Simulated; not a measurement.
# Polarisability and absorbance of two-dimensional GaO (model structure)

Wanted: the polarisability per area and the absorbance of a GaO (model structure) sheet. The cell was made here by substitution or stacking, whether or not such a phase is known.

Calculated with an electronic-structure code; DFT, PBE, plane-wave PAW, default files, scalar-relativistic, independent-particle optical response without local fields.

## Step 1: Set-up

The cell holds 4 atoms: 2 Ga and 2 O. Its edges and angles: a = 3.031 Å, b = 5.249 Å, c = 31.662 Å, α = 90.0°, β = 90.0°, γ = 30.0°. All S replaced by O in a single layer of GaS. Vacuum lies along c. The height across the vacuum is the one that the program set for its solve, not the one typed.

## Step 2: Relaxation

The structure was built or cut out here, so it is relaxed before any spectrum is computed.

This step: DFT, PBE, plane-wave PAW, default files, scalar-relativistic, relaxation.

File input.yaml:

```yaml
crystal:
  lattice:
    - [3.0306674, 0.0, 0.0]
    - [4.5460011, 2.62463496, 0.0]
    - [0.0, 0.0, 20.65]
  atoms:
    - { symbol: Ga, position: [0.0, 0.0, 0.55076341] }
    - { symbol: Ga, position: [0.0, 0.0, 0.44923659] }
    - { symbol: O, position: [0.0, 0.66666667, 0.59518139] }
    - { symbol: O, position: [0.0, 0.66666667, 0.40481861] }
  periodic: [true, true, false]
kpoints:
  mp_grid: { grid: [17, 17, 1] }
scf:
  occupations: { method: fermi_dirac, width: 0.05 }
hamiltonian:
  xc: pbe
  pseudopotentials: { kind: paw }
output:
  forces: true
  stress: true
relax:
  f_tol: 0.02
  max_steps: 50
  cell: {}
```

Launch:

```console
dft run input.yaml --threads 4 --pin off --max-ram 8192MiB --backend cpu --events-out ev --progress --plain --runs-dir out
```

Numbers of over 12 decimals in the logs are rounded to 6 here.

Log:

```text
Warning: crystal.periodic: the lattice vector that does not repeat stood 0.000° off the slab's normal, 20.650 Å along it as the deck builds it. The run solves the slab on a vector along the normal, 31.662 Å long, with every atom where it was (on the deck's vector they left 16.72 Å outside them, and the widest stretch free of ions among them is 2.10 Å). A fractional position that the run reports is one of the run's ce [...]
crystal.periodic: the lattice vector that does not repeat stood 0.000° off the slab's normal, 20.650 Å along it as the deck builds it. The run solves the slab on a vector along the normal, 31.662 Å long, with every atom where it was (on the deck's vector they left 16.72 Å outside them, and the widest stretch free of ions among them is 2.10 Å). A fractional position that the run reports is one of the run's cell, which [...]
Engine: dft, aarch64-unknown-linux-gnu
Pseudopotentials: kind: paw
Pseudopotential: Ga, paw, valence charge 13, recommended cutoff 420 eV (normal), Ga.paw
Pseudopotential: O, paw, valence charge 6, recommended cutoff 420 eV (normal), O.paw
Functional definition: PBE
  parameter kappa = 0.804
  parameter beta = 0.066725
  exchange = pbe_x(kappa = kappa, mu = beta*pi^2/3)
  correlation = pbe_c(beta = beta)
Crystal: 4 atoms, lattice volume = 251.852 Å³
Basis set: ecut = 420 eV, 4869 PW (Γ), exchange–correlation on 48×72×432 points (8 copies of the dense FFT grid, shifted against one another)
Bands: 23, of which v1, the nominal top of the filled ones, is band 19 counted from 1 (18 counted from 0)
Symmetry: 12 space group operations
Space group: P-6m2 (ITA 187), of the structure as read, at distance tolerance 6.3e-5 Å
k-points: 33 of 289 (time reversal used)
Non-local potential: Ga, projectors of the file, l = 0: 2, l = 1: 2, l = 2: 3, l = 3: 1
Non-local potential: O, projectors of the file, l = 0: 2, l = 1: 2, l = 2: 1
PAW form: soft (Blöchl's): semilocal exchange-correlation on the pseudo side does not see the compensation charge
PAW one-centre angular grid: Ga, 590 points (default); XC on 64 Gauss nodes
PAW one-centre angular grid: O, 110 points (default); XC on 64 Gauss nodes
Initial density: superposition of atomic densities (neutral atoms: chi_scale 0, normalization atom), corrected by the library's trained network
Initial wavefunctions: pseudopotential atomic-orbital guess
Functional: x = pbe(κ = 0.804, μ = 0.219515), c = pbe(β = 0.066725)
SCF iter   1: F=—  HF=-8700.597972 eV  |F-HF|=—  |Δ(HF+E_count)|=         —  Δρ=2.02e-3  dr2=7.57e-3  ethr=1.77e-3  ⟨swp⟩=11.6  Hψ=5435  notcnv=0
preconditioner: auto → Resta (q_TF=auto, 1.991 Å⁻¹)  ε∞=1.8  [insulator: Δε(μ)=2.546 eV  Ē_g=16.242 eV  σ=0.050 eV  W_gap=1.00  n_scr=20 (ndim 8)  ℏωp=14.4 eV  f_vac=0.785  D(μ)=0.00/eV (n_scr^D=0)  ε∞_Penn≈1.8  vacuum switching on, ρ_ref=1.9e-2 e/Å³]
SCF iter   2: F=—  HF=-8700.597971 eV  |F-HF|=—  |Δ(HF+E_count)|=   1.31e-6  Δρ=9.66e-4  dr2=1.94e-3  ethr=1.99e-5  ⟨swp⟩=3.3  Hψ=2364  notcnv=0
SCF iter   3: F=—  HF=-8700.598377 eV  |F-HF|=—  |Δ(HF+E_count)|=   4.07e-4  Δρ=5.01e-4  dr2=6.46e-4  ethr=5.11e-6  ⟨swp⟩=3.5  Hψ=1619  notcnv=0
SCF iter   4: F=—  HF=-8700.598788 eV  |F-HF|=—  |Δ(HF+E_count)|=   4.11e-4  Δρ=1.30e-4  dr2=2.11e-5  ethr=1.70e-6  ⟨swp⟩=3.7  Hψ=1491  notcnv=0
SCF iter   5: F=—  HF=-8700.598905 eV  |F-HF|=—  |Δ(HF+E_count)|=   1.17e-4  Δρ=2.31e-5  dr2=8.49e-7  ethr=5.54e-8  ⟨swp⟩=3.5  Hψ=1786  notcnv=0
SCF iter   6: F=—  HF=-8700.598908 eV  |F-HF|=—  |Δ(HF+E_count)|=   3.24e-6  Δρ=8.84e-6  dr2=1.16e-7  ethr=2.63e-10  ⟨swp⟩=7.9  Hψ=4581  notcnv=0
SCF iter   7: F=-8700.598908 eV  HF=-8700.598908 eV  |F-HF|=3.58e-9  |Δ(HF+E_count)|=   3.53e-8  Δρ=2.41e-6  dr2=9.65e-9  ethr=2.63e-10  ⟨swp⟩=5.4  Hψ=3351  notcnv=0
SCF 1 converged in 7 iterations: F = -8700.598908 eV  dr2 = 9.65e-9
  greatest PAW one-centre occupation: 0.995 electrons in one spin orbital (limit 2), on the Ga atom at site 1 (counted from 0), in its partial waves of l = 2
relax step   1: F+E_penalty+E_count = -8700.59890825 eV  Δ(F+E_penalty+E_count) = +0.000e0 eV  max|allowed force component| = 6.606e0 eV/Å  Δτ_max = 0.0000 Å  P = -0.115 N/m  Ω = 251.852 Å³  fix = [c, alpha, beta]  reactions: c -0.000 N/m  (7 SCF iters, dr2 threshold 1.00e-7 eV, accepted)
Crystal: 4 atoms, lattice volume = 266.948 Å³
Basis set: ecut = 420 eV, 5145 PW (Γ), exchange–correlation on 48×72×432 points (8 copies of the dense FFT grid, shifted against one another)
Initial density: handed on by an earlier stage of this run
Initial wavefunctions: those handed on with the density
iter 1 solved again at ethr=3.13e-4 eV; its pass at ethr=3.10e-3 eV (dr2=1.19e-1 eV) is discarded
SCF iter   1: F=—  HF=-8701.598926 eV  |F-HF|=—  |Δ(HF+E_count)|=         —  Δρ=9.73e-3  dr2=1.19e-1  ethr=3.13e-4  ⟨swp⟩=2.0  Hψ=6328  notcnv=0
preconditioner: auto → Resta (q_TF=auto, 1.971 Å⁻¹)  ε∞=1.7  [insulator: Δε(μ)=1.917 eV  Ē_g=16.257 eV  σ=0.050 eV  W_gap=1.00  n_scr=18 (ndim 8)  ℏωp=14.0 eV  f_vac=0.783  D(μ)=0.00/eV (n_scr^D=0)  ε∞_Penn≈1.7  vacuum switching on, ρ_ref=1.9e-2 e/Å³]
SCF iter   2: F=—  HF=-8701.569099 eV  |F-HF|=—  |Δ(HF+E_count)|=   2.98e-2  Δρ=4.45e-3  dr2=1.60e-2  ethr=3.13e-4  ⟨swp⟩=3.7  Hψ=1578  notcnv=0
SCF iter   3: F=—  HF=-8701.568082 eV  |F-HF|=—  |Δ(HF+E_count)|=   1.02e-3  Δρ=1.80e-3  dr2=7.23e-3  ethr=4.21e-5  ⟨swp⟩=3.3  Hψ=1896  notcnv=0
SCF iter   4: F=—  HF=-8701.566141 eV  |F-HF|=—  |Δ(HF+E_count)|=   1.94e-3  Δρ=5.57e-4  dr2=6.30e-4  ethr=1.90e-5  ⟨swp⟩=2.5  Hψ=1518  notcnv=0
SCF iter   5: F=—  HF=-8701.566134 eV  |F-HF|=—  |Δ(HF+E_count)|=   6.76e-6  Δρ=1.82e-4  dr2=4.71e-5  ethr=1.66e-6  ⟨swp⟩=3.1  Hψ=1544  notcnv=0
SCF iter   6: F=—  HF=-8701.566191 eV  |F-HF|=—  |Δ(HF+E_count)|=   5.67e-5  Δρ=5.34e-5  dr2=4.23e-6  ethr=1.24e-7  ⟨swp⟩=3.2  Hψ=1616  notcnv=0
SCF iter   7: F=-8701.566194 eV  HF=-8701.566194 eV  |F-HF|=6.72e-8  |Δ(HF+E_count)|=   3.73e-6  Δρ=6.25e-6  dr2=6.13e-8  ethr=1.05e-9  ⟨swp⟩=5.0  Hψ=4617  notcnv=0
SCF 2 converged in 7 iterations: F = -8701.566194 eV  dr2 = 6.13e-8
  greatest PAW one-centre occupation: 0.996 electrons in one spin orbital (limit 2), on the Ga atom at site 1 (counted from 0), in its partial waves of l = 2
relax step   2: F+E_penalty+E_count = -8701.56619444 eV  Δ(F+E_penalty+E_count) = -9.673e-1 eV  max|allowed force component| = 1.674e0 eV/Å  Δτ_max = 0.1276 Å  P = -3.007 N/m  Ω = 266.948 Å³  energy of the carried Pulay correction = -1.056e-2 eV  fix = [c, alpha, beta]  reactions: c -0.000 N/m  (7 SCF iters, dr2 threshold 4.00e-7 eV, accepted)
Crystal: 4 atoms, lattice volume = 265.354 Å³
iter 1 solved again at ethr=2.50e-5 eV; its pass at ethr=3.10e-3 eV (dr2=9.49e-3 eV) is discarded
SCF iter   1: F=—  HF=-8701.659458 eV  |F-HF|=—  |Δ(HF+E_count)|=         —  Δρ=3.24e-3  dr2=9.49e-3  ethr=2.50e-5  ⟨swp⟩=2.7  Hψ=5470  notcnv=0
preconditioner: auto → Resta (q_TF=auto, 1.973 Å⁻¹)  ε∞=1.8  [insulator: Δε(μ)=1.740 eV  Ē_g=16.155 eV  σ=0.050 eV  W_gap=1.00  n_scr=18 (ndim 8)  ℏωp=14.1 eV  f_vac=0.781  D(μ)=0.00/eV (n_scr^D=0)  ε∞_Penn≈1.8  vacuum switching on, ρ_ref=1.9e-2 e/Å³]
SCF iter   2: F=—  HF=-8701.658157 eV  |F-HF|=—  |Δ(HF+E_count)|=   1.30e-3  Δρ=1.51e-3  dr2=2.07e-3  ethr=2.50e-5  ⟨swp⟩=3.0  Hψ=1538  notcnv=0
SCF iter   3: F=—  HF=-8701.658356 eV  |F-HF|=—  |Δ(HF+E_count)|=   1.99e-4  Δρ=7.73e-4  dr2=1.28e-3  ethr=5.44e-6  ⟨swp⟩=3.5  Hψ=1575  notcnv=0
SCF iter   4: F=—  HF=-8701.658132 eV  |F-HF|=—  |Δ(HF+E_count)|=   2.24e-4  Δρ=1.27e-4  dr2=2.57e-5  ethr=3.37e-6  ⟨swp⟩=2.2  Hψ=1217  notcnv=0
SCF iter   5: F=—  HF=-8701.658141 eV  |F-HF|=—  |Δ(HF+E_count)|=   9.28e-6  Δρ=5.64e-5  dr2=4.86e-6  ethr=6.77e-8  ⟨swp⟩=3.5  Hψ=1976  notcnv=0
SCF iter   6: F=-8701.658143 eV  HF=-8701.658143 eV  |F-HF|=9.67e-8  |Δ(HF+E_count)|=   1.46e-6  Δρ=1.45e-5  dr2=3.12e-7  ethr=1.05e-9  ⟨swp⟩=5.8  Hψ=4619  notcnv=0
SCF 3 converged in 6 iterations: F = -8701.658143 eV  dr2 = 3.12e-7
relax step   3: F+E_penalty+E_count = -8701.65814271 eV  Δ(F+E_penalty+E_count) = -9.195e-2 eV  max|allowed force component| = 6.837e-1 eV/Å  Δτ_max = 0.0403 Å  P = -1.561 N/m  Ω = 265.354 Å³  energy of the carried Pulay correction = -9.473e-3 eV  fix = [c, alpha, beta]  reactions: c -0.000 N/m  (6 SCF iters, dr2 threshold 4.00e-7 eV, accepted)
[...]
relax step   4: F+E_penalty+E_count = -8701.68231269 eV  Δ(F+E_penalty+E_count) = -2.417e-2 eV  max|allowed force component| = 8.381e-2 eV/Å  Δτ_max = 0.0444 Å  P = -0.042 N/m  Ω = 262.831 Å³  energy of the carried Pulay correction = -7.740e-3 eV  fix = [c, alpha, beta]  reactions: c -0.000 N/m  (7 SCF iters, dr2 threshold 4.00e-7 eV, accepted)
[...]
relax step   5: F+E_penalty+E_count = -8701.68316122 eV  Δ(F+E_penalty+E_count) = -8.485e-4 eV  max|allowed force component| = 1.204e-2 eV/Å  Δτ_max = 0.0090 Å  P = -0.027 N/m  Ω = 262.843 Å³  energy of the carried Pulay correction = -7.748e-3 eV  fix = [c, alpha, beta]  reactions: c -0.000 N/m  (5 SCF iters, dr2 threshold 4.00e-7 eV, accepted)
[...]
relax step   6: F+E_penalty+E_count = -8701.69277069 eV  Δ(F+E_penalty+E_count) = -9.609e-3 eV  max|allowed force component| = 9.816e-3 eV/Å  Δτ_max = 0.0000 Å  P = +0.176 N/m  Ω = 262.843 Å³  fix = [c, alpha, beta]  reactions: c +0.000 N/m  stress off target by 1.76e-1 N/m on what of the cell is left free  SCF on the basis re-selected at this cell (its energy is not comparable with the rows above)  (7 SCF iters)
[...]
relax step   7: F+E_penalty+E_count = -8701.69251651 eV  Δ(F+E_penalty+E_count) = +2.542e-4 eV  max|allowed force component| = 5.066e-3 eV/Å  Δτ_max = 0.0024 Å  P = +0.014 N/m  Ω = 263.382 Å³  energy of the carried Pulay correction = -3.595e-4 eV  fix = [c, alpha, beta]  reactions: c +0.000 N/m  (5 SCF iters, dr2 threshold 3.99e-8 eV, accepted)
iter 1 solved again at ethr=2.15e-7 eV; its pass at ethr=3.10e-3 eV (dr2=8.17e-5 eV) is discarded
SCF iter   1: F=—  HF=-8701.691699 eV  |F-HF|=—  |Δ(HF+E_count)|=         —  Δρ=5.79e-5  dr2=2.32e-7  ethr=2.15e-7  ⟨swp⟩=5.2  Hψ=8095  notcnv=0
preconditioner: auto → Resta (q_TF=auto, 1.976 Å⁻¹)  ε∞=1.8  [insulator: Δε(μ)=1.608 eV  Ē_g=16.130 eV  σ=0.050 eV  W_gap=1.00  n_scr=18 (ndim 8)  ℏωp=14.1 eV  f_vac=0.780  D(μ)=0.00/eV (n_scr^D=0)  ε∞_Penn≈1.8  vacuum switching on, ρ_ref=1.9e-2 e/Å³]
SCF iter   2: F=—  HF=-8701.692404 eV  |F-HF|=—  |Δ(HF+E_count)|=   7.05e-4  Δρ=2.90e-5  dr2=6.15e-8  ethr=6.12e-10  ⟨swp⟩=3.9  Hψ=2075  notcnv=0
SCF iter   3: F=—  HF=-8701.692848 eV  |F-HF|=—  |Δ(HF+E_count)|=   4.44e-4  Δρ=4.50e-6  dr2=3.31e-8  ethr=1.62e-10  ⟨swp⟩=3.3  Hψ=1635  notcnv=0
SCF iter   4: F=—  HF=-8701.692863 eV  |F-HF|=—  |Δ(HF+E_count)|=   1.49e-5  Δρ=7.78e-7  dr2=5.69e-10  ethr=8.70e-11  ⟨swp⟩=3.5  Hψ=1774  notcnv=0
SCF iter   5: F=—  HF=-8701.692865 eV  |F-HF|=—  |Δ(HF+E_count)|=   2.28e-6  Δρ=1.68e-7  dr2=8.62e-11  ethr=1.50e-12  ⟨swp⟩=3.5  Hψ=1705  notcnv=0
SCF iter   6: F=-8701.692865 eV  HF=-8701.692865 eV  |F-HF|=1.96e-8  |Δ(HF+E_count)|=   5.74e-8  Δρ=6.53e-8  dr2=1.32e-11  ethr=1.00e-12  ⟨swp⟩=9.0  Hψ=5055  notcnv=0
SCF 8 converged in 6 iterations: F = -8701.692865 eV  dr2 = 1.32e-11
relax step   8: F+E_penalty+E_count = -8701.69286504 eV  Δ(F+E_penalty+E_count) = -3.485e-4 eV  max|allowed force component| = 5.216e-3 eV/Å  Δτ_max = 0.0000 Å  P = +0.018 N/m  Ω = 263.382 Å³  fix = [c, alpha, beta]  reactions: c +0.000 N/m  stress off target by 1.77e-2 N/m on what of the cell is left free  SCF on the basis re-selected at this cell (its energy is not comparable with the rows above)  (6 SCF iters)
basis re-selected at this cell: Δ(F+E_penalty+E_count) = -3.485e-4 eV, ΔP = +0.004 N/m vs the last step (what re-selecting the basis moved, of the pressure what is left beyond the Pulay correction that the steps carried, after the strain that the cell walked since its last selection, with what the two solves' SCF thresholds leave and, on support functions, any second-order correction that the steps lacked; it is no m [...]
SCF converged after 6 iterations
Free energy (F): -8701.692865 eV
Harris-Foulkes:  -8701.692865 eV  (|F-HF|=1.96e-8)
Internal energy: -8701.692865 eV  (E = F + TS)
E sigma→0 (E₀):  -8701.692865 eV
Entropy (-TS):   -0.000000 eV (-0.000 meV/atom)
Fermi energy:    -6.031894 eV
--- Per-component energies (eV) ---
  E_band       = -650.703955
  E_kinetic    = 579.554098
  E_local      = -100240.931216  (includes V_loc(G=0)·N_el)
  E_nonlocal   = 952.754315
  E_hartree    = 49632.987520
  E_xc         = -283.278365
  E_vxc        = -301.336495  (∫ρ·V_xc dr)
  E_paw        = -4301.351983  (= ΣΔE_a)
  E_vpaw       = -906.725180  (= ΣTr[D̂ρ^β])
  E_aug_tail   = 0.004692  (compensation charges beyond the density's cutoff)
  E_ewald      = 44958.568075
  E_smearing   = -0.000000  (= −TS)
  E_closure    = -0.000000  (closes the sum)
  Σ components = -8701.692865   (vs F -8701.692865, Δ=0.00e0)
--- Forces (eV/Å), atoms counted from 1 ---
  atom   1  Ga    -0.00000000    -0.00000000    -0.00478092
  atom   2  Ga    -0.00000000    -0.00000000     0.00478092
  atom   3  O     -0.00000000    -0.00000000     0.00521557
  atom   4  O     -0.00000000    -0.00000000    -0.00521557
  max |Σ_I F_I| component: 4.21e-16 eV/Å
--- 2D stress c σ (N/m, compression-positive) ---
        0.017739      -0.000000      -0.000000
       -0.000000       0.017739      -0.000000
       -0.000000      -0.000000       0.000000
  P = ½ c Tr σ = 0.0177 N/m
--- Relaxed structure (6 steps of the walk, 6 accepted, 2 SCFs on fresh bases) ---
  F+E_penalty+E_count = -8701.69286504 eV   max|allowed force component| = 5.216e-3 eV/Å   (the final SCF, on the basis selected at the relaxed cell)
  cell:  # Å, volume = 263.3822 Å³
    - [3.099266, 2.324071577779095e-16, 0]
    - [4.648899, 2.684043, 0]
    - [0, 0, 31.661982814]
  atoms:
    - { symbol: Ga, position: [-2.1572815742970392e-18, 1.994190472435225e-17, 0.365652] }
    - { symbol: Ga, position: [2.1572815742970454e-18, 1.7065529291956193e-17, 0.286550] }
    - { symbol: O, position: [-2.220446049250313e-16, 0.666667, 0.388782] }
    - { symbol: O, position: [-2.220446049250313e-16, 0.666667, 0.263420] }
```

Elapsed: 30 s, on 4 threads of Arm Neoverse V2, shared host; peak memory 0.63 GiB.

With the open boundary the program solves in a cell lengthened to 31.7 Å along the normal; volumes below are of that cell.

Relaxation path:

| step | energy less that of the first step (eV) | largest force component (eV/Å) | volume (Å³) |
| --- | --- | --- | --- |
| 1 | 0.0000 | 6.6062 | 251.85 |
| 2 | -0.9673 | 1.6739 | 266.95 |
| 3 | -1.0592 | 0.6837 | 265.35 |
| 4 | -1.0834 | 0.0838 | 262.83 |
| 5 | -1.0843 | 0.0120 | 262.84 |
| 6* | -1.0939 | 0.0098 | 262.84 |
| 7 | -1.0936 | 0.0051 | 263.38 |
| 8* | -1.0940 | 0.0052 | 263.38 |

Relaxation steps marked * repeat the geometry before them on a plane-wave basis chosen anew for their cell, so energy and pressure can jump there.

Forces are held to the 12 operations that the run works with; a distortion that breaks them can't arise in this run.

| cell as run | before | after | change |
| --- | --- | --- | --- |
| a (Å) | 3.031 | 3.099 | +2.3 % |
| b (Å) | 5.249 | 5.368 | +2.3 % |

The atoms that moved most (Å, along periodic axes as changes of fractional coordinates times the final cell, across vacuum about the mean position):

| atom | dx | dy | dz | length |
| --- | --- | --- | --- | --- |
| Ga2 | 0.000 | 0.000 | -0.204 | 0.204 |
| Ga1 | 0.000 | 0.000 | 0.204 | 0.204 |
| O3 | 0.000 | 0.000 | 0.019 | 0.019 |
| O4 | 0.000 | 0.000 | -0.019 | 0.019 |

Final coordinates:

```xyz
4
Lattice="3.0993 0.0000 0.0000 4.6489 2.6840 0.0000 0.0000 0.0000 31.6620" Properties=species:S:1:pos:R:3
Ga    0.0000    0.0000   11.5773
Ga    0.0000    0.0000    9.0727
O     3.0993    1.7894   12.3096
O     3.0993    1.7894    8.3404
```

The relaxation ends with a largest force component of 0.0052 eV/Å.

(Part 1 of 2 ends here.)

[Logs are printed without paths, hosts, clocks, repeated set-up lines and the standing remarks that a program may print on its own settings, such as how far it seeks lower states.]

[Hosts, paths, dates, database ids (printed as entryN), source tags and the programs' standing remarks are cut or masked in the printed files.]
